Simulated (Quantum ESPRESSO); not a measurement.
# GaP (F-43m): potentials for phonons, part 2 of 3

Wanted: the same phonon run on GaP (F-43m) at several levels.

Quantum ESPRESSO 7.5; DFT LDA, scalar-relativistic, plane waves, PseudoDojo norm-conserving pseudopotentials.

So far, gap on the k-mesh (eV): step 2 (a first look) 1.50; step 3 (relaxing the cell and atoms) 1.44.

**5. Linear response at Γ**

At q = 0 one unit cell holds all displacements; symmetry groups them into irreducible representations that are solved one by one. The response to a field gives ε∞ and the Born charges, which polar modes need.

File ph.in:

```
phonons
&INPUTPH
  prefix = 'x'
  outdir = './tmp'
  fildyn = 'g.dyn'
  tr2_ph = 1.0d-18
  epsil  = .true.
/
0.000000000000 0.000000000000 0.000000000000
```

On the command line:

```
$ OMP_NUM_THREADS=1 mpirun -n 4 ph.x -nk 4 -in ph.in > ph.out
```

Output:

```text
[banners, grids, parts of the stress and lines that vanish by symmetry left out]
[banner, memory and clock lines left out]
Program PHONON v.7.5

     ./tmp/x.save/

     IMPORTANT: XC functional enforced from input :
     Exchange-correlation= PW
                           (   1   4   0   0   0   0   0)
     Any further DFT definition will be discarded
     Please, verify this is what you really want

     G-vector sticks info

     Reading collected, re-writing distributed wavefunctions in ./tmp/

     Number and degeneracy of irreps per q-point
       N         xq(1)         xq(2)         xq(3)   N irreps
       1   0.000000000   0.000000000   0.000000000       2
        3   3

     Calculation of q =    0.0000000   0.0000000   0.0000000

     phonons

     bravais-lattice index     =            0
     lattice parameter (alat)  =       7.1989  a.u.
     unit-cell volume          =     263.8088 (a.u.)^3
     number of atoms/cell      =            2
     number of atomic types    =            2
     kinetic-energy cut-off    =      80.0000  Ry
     charge density cut-off    =     320.0000  Ry
     convergence threshold     =      1.0E-18
     beta                      =       0.7000
     number of iterations used =            4
     Exchange-correlation= PW
                           (   1   4   0   0   0   0   0)

     celldm(1)=    7.19893  celldm(2)=    0.00000  celldm(3)=    0.00000
     celldm(4)=    0.00000  celldm(5)=    0.00000  celldm(6)=    0.00000

     crystal axes: (cart. coord. in units of alat)
               a(1) = (  0.0000  0.7071  0.7071 )
               a(2) = (  0.7071  0.0000  0.7071 )
               a(3) = (  0.7071  0.7071  0.0000 )

     reciprocal axes: (cart. coord. in units 2 pi/alat)
               b(1) = ( -0.7071  0.7071  0.7071 )
               b(2) = (  0.7071 -0.7071  0.7071 )
               b(3) = (  0.7071  0.7071 -0.7071 )

     Atoms inside the unit cell:

     Cartesian axes

     site n.  atom      mass           positions (alat units)
        1  Ga     69.7230   tau(    1) = (    0.00000    0.00000    0.00000  )
        2  P      30.9738   tau(    2) = (    0.35355    0.35355    0.35355  )

     Computing dynamical matrix for
                    q = (   0.0000000   0.0000000   0.0000000 )

     25 Sym.Ops. (with q -> -q+G )

     G cutoff =  420.0746  (  25605 G-vectors)     FFT grid: ( 45, 45, 45)
     number of k points=    29
                       cart. coord. in units 2pi/alat
        k(    1) = (   0.0000000   0.0000000   0.0000000), wk =   0.0039062
        k(    2) = (   0.0883883   0.0883883  -0.0883883), wk =   0.0312500
        k(    3) = (   0.1767767   0.1767767  -0.1767767), wk =   0.0312500
        [... further k-points left out ...]

     PseudoPot. # 1 for Ga read from file:
     ./pseudo/Ga.upf
     Pseudo is Norm-conserving + core correction, Zval = 13.0
     Using radial grid of 1858 points,  6 beta functions with:
                l(1) =   0
                l(2) =   0
                l(3) =   1
                l(4) =   1
                l(5) =   2
                l(6) =   2

     PseudoPot. # 2 for P  read from file:
     ./pseudo/P.upf
     Pseudo is Norm-conserving + core correction, Zval =  5.0
     Using radial grid of 1298 points,  6 beta functions with:
                l(1) =   0
                l(2) =   0
                l(3) =   1
                l(4) =   1
                l(5) =   2
                l(6) =   2

     Mode symmetry, T_d (-43m)  point group:

     Electric field:
     Dielectric constant
     Born effective charges as d Force / d E

     Atomic displacements:
     There are    2 irreducible representations

     Representation     1      3 modes -  To be done

     Representation     2      3 modes -  To be done

     Alpha used in Ewald sum =   2.8000

     Electric Fields Calculation

      iter #   1   av.it.:   9.0
      thresh= 1.000E-02 alpha_mix =  0.700 |ddv_scf|^2 =  1.615E-07

      iter #   2   av.it.:  16.6
      thresh= 4.019E-05 alpha_mix =  0.700 |ddv_scf|^2 =  1.184E-08

      iter #   3   av.it.:  16.5
      thresh= 1.088E-05 alpha_mix =  0.700 |ddv_scf|^2 =  1.019E-10

      iter #   4   av.it.:  17.4
      thresh= 1.010E-06 alpha_mix =  0.700 |ddv_scf|^2 =  9.078E-12

      iter #   5   av.it.:  17.1
      thresh= 3.013E-07 alpha_mix =  0.700 |ddv_scf|^2 =  3.000E-13

      iter #   6   av.it.:  15.8
      thresh= 5.477E-08 alpha_mix =  0.700 |ddv_scf|^2 =  5.545E-15

      iter #   7   av.it.:  16.7
      thresh= 7.447E-09 alpha_mix =  0.700 |ddv_scf|^2 =  1.513E-16

      iter #   8   av.it.:  17.4
      thresh= 1.230E-09 alpha_mix =  0.700 |ddv_scf|^2 =  1.752E-19

     End of electric fields calculation

          Dielectric constant in cartesian axis

          (      11.587909702       0.000000000       0.000000000 )
          (       0.000000000      11.587909702       0.000000000 )
          (       0.000000000       0.000000000      11.587909702 )

          Effective charges (d Force / dE) in cartesian axis without acoustic sum rule applied (asr)

           atom    1  Ga    Mean Z*:        2.04106
      Ex  (        2.04106       -0.00000       -0.00000 )
      Ey  (       -0.00000        2.04106       -0.00000 )
      Ez  (       -0.00000       -0.00000        2.04106 )
           atom    2  P     Mean Z*:       -2.16062
      Ex  (       -2.16062        0.00000       -0.00000 )
      Ey  (        0.00000       -2.16062       -0.00000 )
      Ez  (       -0.00000        0.00000       -2.16062 )

          Effective charges Sum: Mean:       -0.11956
             -0.11956        0.00000       -0.00000
             -0.00000       -0.11956       -0.00000
             -0.00000       -0.00000       -0.11956

          Effective charges (d Force / dE) in cartesian axis with asr applied:
           atom    1  Ga    Mean Z*:        2.10084
      E*x (        2.10084       -0.00000       -0.00000 )
      E*y (       -0.00000        2.10084       -0.00000 )
      E*z (        0.00000       -0.00000        2.10084 )
           atom    2  P     Mean Z*:       -2.10084
      E*x (       -2.10084        0.00000        0.00000 )
      E*y (        0.00000       -2.10084        0.00000 )
      E*z (       -0.00000        0.00000       -2.10084 )

     Representation #   1 modes #   1   2   3

     Self-consistent Calculation

      iter #   1   av.it.:   7.9
      thresh= 1.000E-02 alpha_mix =  0.700 |ddv_scf|^2 =  4.598E-08

      iter #   2   av.it.:  17.1
      thresh= 2.144E-05 alpha_mix =  0.700 |ddv_scf|^2 =  3.741E-09

      iter #   3   av.it.:  17.0
      thresh= 6.116E-06 alpha_mix =  0.700 |ddv_scf|^2 =  6.051E-11

      iter #   4   av.it.:  17.6
      thresh= 7.779E-07 alpha_mix =  0.700 |ddv_scf|^2 =  6.727E-12

      iter #   5   av.it.:  17.5
      thresh= 2.594E-07 alpha_mix =  0.700 |ddv_scf|^2 =  2.461E-14

      iter #   6   av.it.:  17.1
      thresh= 1.569E-08 alpha_mix =  0.700 |ddv_scf|^2 =  1.739E-16

[...]
End of self-consistent calculation

     Convergence has been achieved

     Representation #   2 modes #   4   5   6

     Self-consistent Calculation

[...]
iter #   3   av.it.:  17.6
      thresh= 8.680E-05 alpha_mix =  0.700 |ddv_scf|^2 =  6.710E-10

      iter #   4   av.it.:  17.6
      thresh= 2.590E-06 alpha_mix =  0.700 |ddv_scf|^2 =  1.530E-11

      iter #   5   av.it.:  17.1
      thresh= 3.912E-07 alpha_mix =  0.700 |ddv_scf|^2 =  1.996E-13

      iter #   6   av.it.:  17.0
      thresh= 4.467E-08 alpha_mix =  0.700 |ddv_scf|^2 =  5.030E-15

      iter #   7   av.it.:  16.6
      thresh= 7.092E-09 alpha_mix =  0.700 |ddv_scf|^2 =  1.634E-16

      iter #   8   av.it.:  17.2
      thresh= 1.278E-09 alpha_mix =  0.700 |ddv_scf|^2 =  2.726E-18

      iter #   9   av.it.:  17.0
      thresh= 1.651E-10 alpha_mix =  0.700 |ddv_scf|^2 =  5.294E-20

     End of self-consistent calculation

     Convergence has been achieved

     Number of q in the star =    1
     List of q in the star:
          1   0.000000000   0.000000000   0.000000000

          Dielectric constant in cartesian axis

          (      11.587909702       0.000000000       0.000000000 )
          (       0.000000000      11.587909702       0.000000000 )
          (       0.000000000       0.000000000      11.587909702 )

          Effective charges (d Force / dE) in cartesian axis without acoustic sum rule applied (asr)

           atom    1  Ga    Mean Z*:        2.04106
      Ex  (        2.04106       -0.00000       -0.00000 )
      Ey  (       -0.00000        2.04106       -0.00000 )
      Ez  (       -0.00000       -0.00000        2.04106 )
           atom    2  P     Mean Z*:       -2.16062
      Ex  (       -2.16062        0.00000       -0.00000 )
      Ey  (        0.00000       -2.16062       -0.00000 )
      Ez  (       -0.00000        0.00000       -2.16062 )

          Effective charges Sum: Mean:       -0.11956
             -0.11956        0.00000       -0.00000
             -0.00000       -0.11956       -0.00000
             -0.00000       -0.00000       -0.11956

          Effective charges (d Force / dE) in cartesian axis with asr applied:
           atom    1  Ga    Mean Z*:        2.10084
      E*x (        2.10084       -0.00000       -0.00000 )
      E*y (       -0.00000        2.10084       -0.00000 )
      E*z (        0.00000       -0.00000        2.10084 )
           atom    2  P     Mean Z*:       -2.10084
      E*x (       -2.10084        0.00000        0.00000 )
      E*y (        0.00000       -2.10084        0.00000 )
      E*z (       -0.00000        0.00000       -2.10084 )

     Diagonalizing the dynamical matrix

     q = (    0.000000000   0.000000000   0.000000000 )

 **************************************************************************
     freq (    1) =       0.049947 [THz] =       1.666045 [cm-1]
     freq (    2) =       0.049947 [THz] =       1.666045 [cm-1]
     freq (    3) =       0.049947 [THz] =       1.666045 [cm-1]
     freq (    4) =      10.949780 [THz] =     365.245347 [cm-1]
     freq (    5) =      10.949780 [THz] =     365.245347 [cm-1]
     freq (    6) =      10.949780 [THz] =     365.245347 [cm-1]
 **************************************************************************

     Mode symmetry, T_d (-43m)  point group:

     freq (   1-   3) =          1.7  [cm-1]   --> T_2  G_15 P_4   I+R
     freq (   4-   6) =        365.2  [cm-1]   --> T_2  G_15 P_4   I+R
```

Run time: 2.5 min. Hardware: 4 MPI ranks of Intel Xeon Platinum 8375C at 2.90GHz (Ice Lake), shared host.

Numbers from this step:

| Property | Result |
| --- | --- |
| miss of the charge sum rule | 0.1196 e |
| largest acoustic frequency at the zone centre before the sum rule | 1.67 cm⁻¹ |
| highest optical zone-centre mode (no LO-TO term) | 365.2 cm⁻¹ |
| lowest optical zone-centre mode | 365.2 cm⁻¹ |
| mean high-frequency dielectric constant | 11.59 |
| largest Born charge in size (third of the trace) | 2.161 e |

Born charge (rows field, columns displacement), before the sum rule (e), principal values of the symmetric part by kind of site:

| atom | atoms with these values | low | middle | high | mean |
| --- | --- | --- | --- | --- | --- |
| Ga1 | 1 | 2.04 | 2.04 | 2.04 | 2.04 |
| P2 | 1 | -2.16 | -2.16 | -2.16 | -2.16 |

In full for Ga1:

```
2.04 0.00 0.00
0.00 2.04 0.00
0.00 0.00 2.04
```

High-frequency dielectric tensor:

```
11.59  0.00  0.00
 0.00 11.59  0.00
 0.00  0.00 11.59
```

The acoustic modes at Γ come out as far as 1.7 cm⁻¹ from zero, where they should vanish, a small numerical error; the Born charges miss their sum rule by 0.12 e, too much: mesh or cutoff is short for the field response.

**6. Modes with the sum rule**

A rigid shift of the crystal must cost nothing, but grids and finite bases break this; the acoustic sum rule is imposed before the matrix is diagonalised again. With Born charges the intensities follow, and the static dielectric tensor.

File dynmat.in:

```
&INPUT
  fildyn = 'g.dyn'
  asr    = 'simple'
  fileig = 'dynmat.eig'
  lperm  = .true.
/
```

On the command line:

```
$ dynmat.x -in dynmat.in > dynmat.out
```

Output:

```text
[banner, memory and clock lines left out]
Program DYNMAT v.7.5

     Reading Dynamical Matrix from file g.dyn
     ...Force constants read
     ...epsilon and Z* read
     A direction for q was not specified:TO-LO splitting will be absent

     Polarizability (A^3 units)
     multiply by 0.220785 for Clausius-Mossotti correction
        32.937683    0.000000    0.000000
         0.000000   32.937683    0.000000
         0.000000    0.000000   32.937683

     IR activities are in (D/A)^2/amu units

# mode   [cm-1]    [THz]      IR
    1      0.00    0.0000    0.0000
    2      0.00    0.0000    0.0000
    3      0.00    0.0000    0.0000
    4    365.24   10.9497    4.7479
    5    365.24   10.9497    4.7479
    6    365.24   10.9497    4.7479

Electronic dielectric permittivity tensor (relative, adimensional)
        11.587910    0.000000    0.000000
         0.000000   11.587910    0.000000
         0.000000    0.000000   11.587910

 ... with zone-center polar mode contributions
        13.529666    0.000000    0.000000
         0.000000   13.529666    0.000000
         0.000000    0.000000   13.529666
```

Elapsed: 0.6 s, on 1 thread.

Read from the output:

| Item | Value |
| --- | --- |
| mean static dielectric constant | 13.53 |

Unit eigenvectors of the mass-weighted matrix after the sum rule; no LO-TO term. The modes at Γ (shares of kinetic energy by element, %):

| mode | frequency (cm⁻¹) | symmetry | Ga % | P % |
| --- | --- | --- | --- | --- |
| 1 | 0.0 | acoustic | 69 | 31 |
| 2 | 0.0 | acoustic | 69 | 31 |
| 3 | 0.0 | acoustic | 69 | 31 |
| 4 | 365.2 | T2 | 31 | 69 |
| 5 | 365.2 | T2 | 31 | 69 |
| 6 | 365.2 | T2 | 31 | 69 |

Displacements in mode 4 (365.2 cm⁻¹), the largest set to 1:
```
Ga1  0.00 -0.44  0.00
P2   0.00  1.00  0.00
```

Degenerate modes summed, no LO-TO term. Infrared lines, with heights relative to the strongest:

```
position (cm⁻¹)  lines merged  label  IR intensity, relative
            365             3     T2                     100
```

Static dielectric tensor (ions relaxed, fixed cell):

```
13.53  0.00  0.00
 0.00 13.53  0.00
 0.00  0.00 13.53
```

The rule moves no optical mode by more than 0.1 cm⁻¹.

**7. Modes along a direction of q (1 0 0)**

A longitudinal polar mode sets up a macroscopic field that stiffens it; the term hangs on the direction from which q goes to zero.

File dynmat.in:

```
&INPUT
  fildyn = 'g.dyn'
  asr    = 'simple'
  fileig = 'dynmat.eig'
  q(1)   = 1.0
  q(2)   = 0.0
  q(3)   = 0.0
/
```

On the command line:

```
$ dynmat.x -in dynmat.in > dynmat.out
```

Output:

```text
[banner, memory and clock lines left out]
Program DYNMAT v.7.5

     Reading Dynamical Matrix from file g.dyn
     ...Force constants read
     ...epsilon and Z* read

     Polarizability (A^3 units)
     multiply by 0.220785 for Clausius-Mossotti correction
        32.937683    0.000000    0.000000
         0.000000   32.937683    0.000000
         0.000000    0.000000   32.937683

     IR activities are in (D/A)^2/amu units

# mode   [cm-1]    [THz]      IR
    1      0.00    0.0000    0.0000
    2      0.00    0.0000    0.0000
    3      0.00    0.0000    0.0000
    4    365.24   10.9497    4.7479
    5    365.24   10.9497    4.7479
    6    394.66   11.8316    4.7479
```

It took 0.61 s on 1 thread.

Read from the output:

```
highest mode moved by the LO-TO term : 394.7 cm⁻¹
```

Zone-centre frequencies as printed; negative means imaginary. Modes:

| mode | frequency (cm⁻¹) |
| --- | --- |
| 1 | 0 |
| 2 | 0 |
| 3 | 0 |
| 4 | 365.2 |
| 5 | 365.2 |
| 6 | 394.7 |

The field moves one mode, from 365 to 395 cm⁻¹; the others stay.

**8. Relaxation, LDA, JTH PAW**

Each level has its own equilibrium cell, and frequencies belong to that cell.

The potential files change with the level, under the same file names as before.

This step: DFT LDA, scalar-relativistic, plane waves, JTH PAW pseudopotentials (Quantum ESPRESSO 7.5).

File relax.in:

```
&CONTROL
  calculation   = 'vc-relax'
  prefix        = 'x'
  outdir        = './tmp'
  pseudo_dir    = './pseudo'
  tprnfor       = .true.
  tstress       = .true.
  forc_conv_thr = 2.0d-05
  etot_conv_thr = 1.0d-07
  nstep         = 40
/
&SYSTEM
  ibrav       = 0
  nat         = 2
  ntyp        = 2
  ecutwfc     = 60
  ecutrho     = 300.0
  occupations = 'fixed'
  nbnd        = 11
/
&ELECTRONS
  conv_thr         = 1.0d-11
  mixing_beta      = 0.7
  electron_maxstep = 100
/
&IONS
/
&CELL
  press_conv_thr = 0.2
/
ATOMIC_SPECIES
 Ga     69.7230  Ga.upf
 P      30.9738  P.upf
CELL_PARAMETERS angstrom
     0.000000000    2.693731028    2.693731028
     2.693731028    0.000000000    2.693731028
     2.693731028    2.693731028    0.000000000
ATOMIC_POSITIONS crystal
 Ga     0.000000000   0.000000000   0.000000000
 P      0.250000000   0.250000000   0.250000000
K_POINTS automatic
 8 8 8 0 0 0
```

On the command line:

```
$ OMP_NUM_THREADS=1 mpirun -n 4 pw.x -nk 4 -in relax.in > relax.out
```

Output:

```text
[banners, grids, parts of the stress and lines that vanish by symmetry left out]
[banner, memory and clock lines left out]
Program PWSCF v.7.5

[...]
kinetic-energy cutoff     =      60.0000  Ry
     charge density cutoff     =     300.0000  Ry
     scf convergence threshold =      1.0E-11
[...]
energy convergence thresh.=      1.0E-07
     force convergence thresh. =      2.0E-05
     press convergence thresh. =      2.0E-01
     Exchange-correlation= SLA PW NOGX NOGC
                           (   1   4   0   0   0   0   0)
[...]
24 Sym. Ops. (no inversion) found
[...]
number of k points=    29
[...]
End of self-consistent calculation
[...]
highest occupied, lowest unoccupied level (ev):     7.7496    9.1760
!    total energy              =    -325.69801440 Ry
[...]
convergence has been achieved in   9 iterations
[...]
charge density cutoff     =     300.0000  Ry
     scf convergence threshold =      1.0E-13
[...]
press convergence thresh. =      2.0E-01
     Exchange-correlation= SLA PW NOGX NOGC
                           (   1   4   0   0   0   0   0)
[...]
24 Sym. Ops. (no inversion) found
[...]
number of k points=    29
[...]
c_bands:  1 eigenvalues not converged
[...]
End of self-consistent calculation
[...]
highest occupied, lowest unoccupied level (ev):     7.7218    9.1525
!    total energy              =    -325.69801838 Ry
[...]
convergence has been achieved in  12 iterations
[...]
atom    1 type  1   force =     0.00000000    0.00000000    0.00000000
     atom    2 type  2   force =     0.00000000    0.00000000    0.00000000
     Total force =     0.000000     Total SCF correction =     0.000000
[...]
total   stress  (Ry/bohr**3)                   (kbar)     P=        0.04
[...]
XML data file, charge density, pseudopotentials, collected wavefunctions
```

Wall time 18 s (4 MPI ranks); 72 s of CPU time.

Little changed from the start: no atom moved by 0.005 Å and no cell edge by 0.1 %.

This step gave:

```yaml
volume_per_atom: 19.59 Å³
pressure: 0.004 GPa
gap_on_the_k_mesh: 1.431 eV
```

The volume changes by +0.2 % from the cell with which this run began.

**9. Ground state, LDA, JTH PAW**

File scf.in:

```
&CONTROL
  calculation = 'scf'
  prefix      = 'x'
  outdir      = './tmp'
  pseudo_dir  = './pseudo'
  tprnfor     = .true.
  tstress     = .true.
/
&SYSTEM
  ibrav       = 0
  nat         = 2
  ntyp        = 2
  ecutwfc     = 50.0
  ecutrho     = 250.0
  occupations = 'fixed'
  nbnd        = 11
/
&ELECTRONS
  conv_thr         = 1.0d-12
  mixing_beta      = 0.7
  electron_maxstep = 100
/
ATOMIC_SPECIES
 Ga     69.7230  Ga.upf
 P      30.9738  P.upf
CELL_PARAMETERS angstrom
     0.000000000    2.695570076    2.695570076
     2.695570076    0.000000000    2.695570076
     2.695570076    2.695570076    0.000000000
ATOMIC_POSITIONS crystal
 Ga     0.000000000   0.000000000   0.000000000
 P      0.250000000   0.250000000   0.250000000
K_POINTS automatic
 8 8 8 0 0 0
```

On the command line:

```
$ OMP_NUM_THREADS=1 mpirun -n 4 pw.x -nk 4 -in scf.in > scf.out
```

Output:

```text
[banners, grids, parts of the stress and lines that vanish by symmetry left out]
[banner, memory and clock lines left out]
Program PWSCF v.7.5

[...]
kinetic-energy cutoff     =      50.0000  Ry
     charge density cutoff     =     250.0000  Ry
     scf convergence threshold =      1.0E-12
[...]
Exchange-correlation= SLA PW NOGX NOGC
                           (   1   4   0   0   0   0   0)
[...]
24 Sym. Ops. (no inversion) found
[...]
number of k points=    29
[...]
End of self-consistent calculation
[...]
highest occupied, lowest unoccupied level (ev):     7.7220    9.1528
!    total energy              =    -325.69775541 Ry
[...]
convergence has been achieved in  11 iterations
[...]
atom    1 type  1   force =    -0.00000000   -0.00000000    0.00000000
     atom    2 type  2   force =    -0.00000000    0.00000000    0.00000000
     Total force =     0.000000     Total SCF correction =     0.000000
[...]
total   stress  (Ry/bohr**3)                   (kbar)     P=       -0.74
[...]
XML data file, charge density, pseudopotentials, collected wavefunctions
```

It took 4.6 s on 4 MPI ranks; 18 s of CPU time.

Read from the output:

```
pressure : -0.074 GPa
```

[end of part 2 of 3]

[Host names and launcher messages were left out of these logs when they were recorded.]

[Logs are printed without paths, hosts, clocks, repeated set-up lines and the standing remarks that a program may print on its own settings, such as how far it seeks lower states.]

[Hosts, paths, dates, database ids (printed as entryN), source tags and the programs' standing remarks are cut or masked in the printed files.]
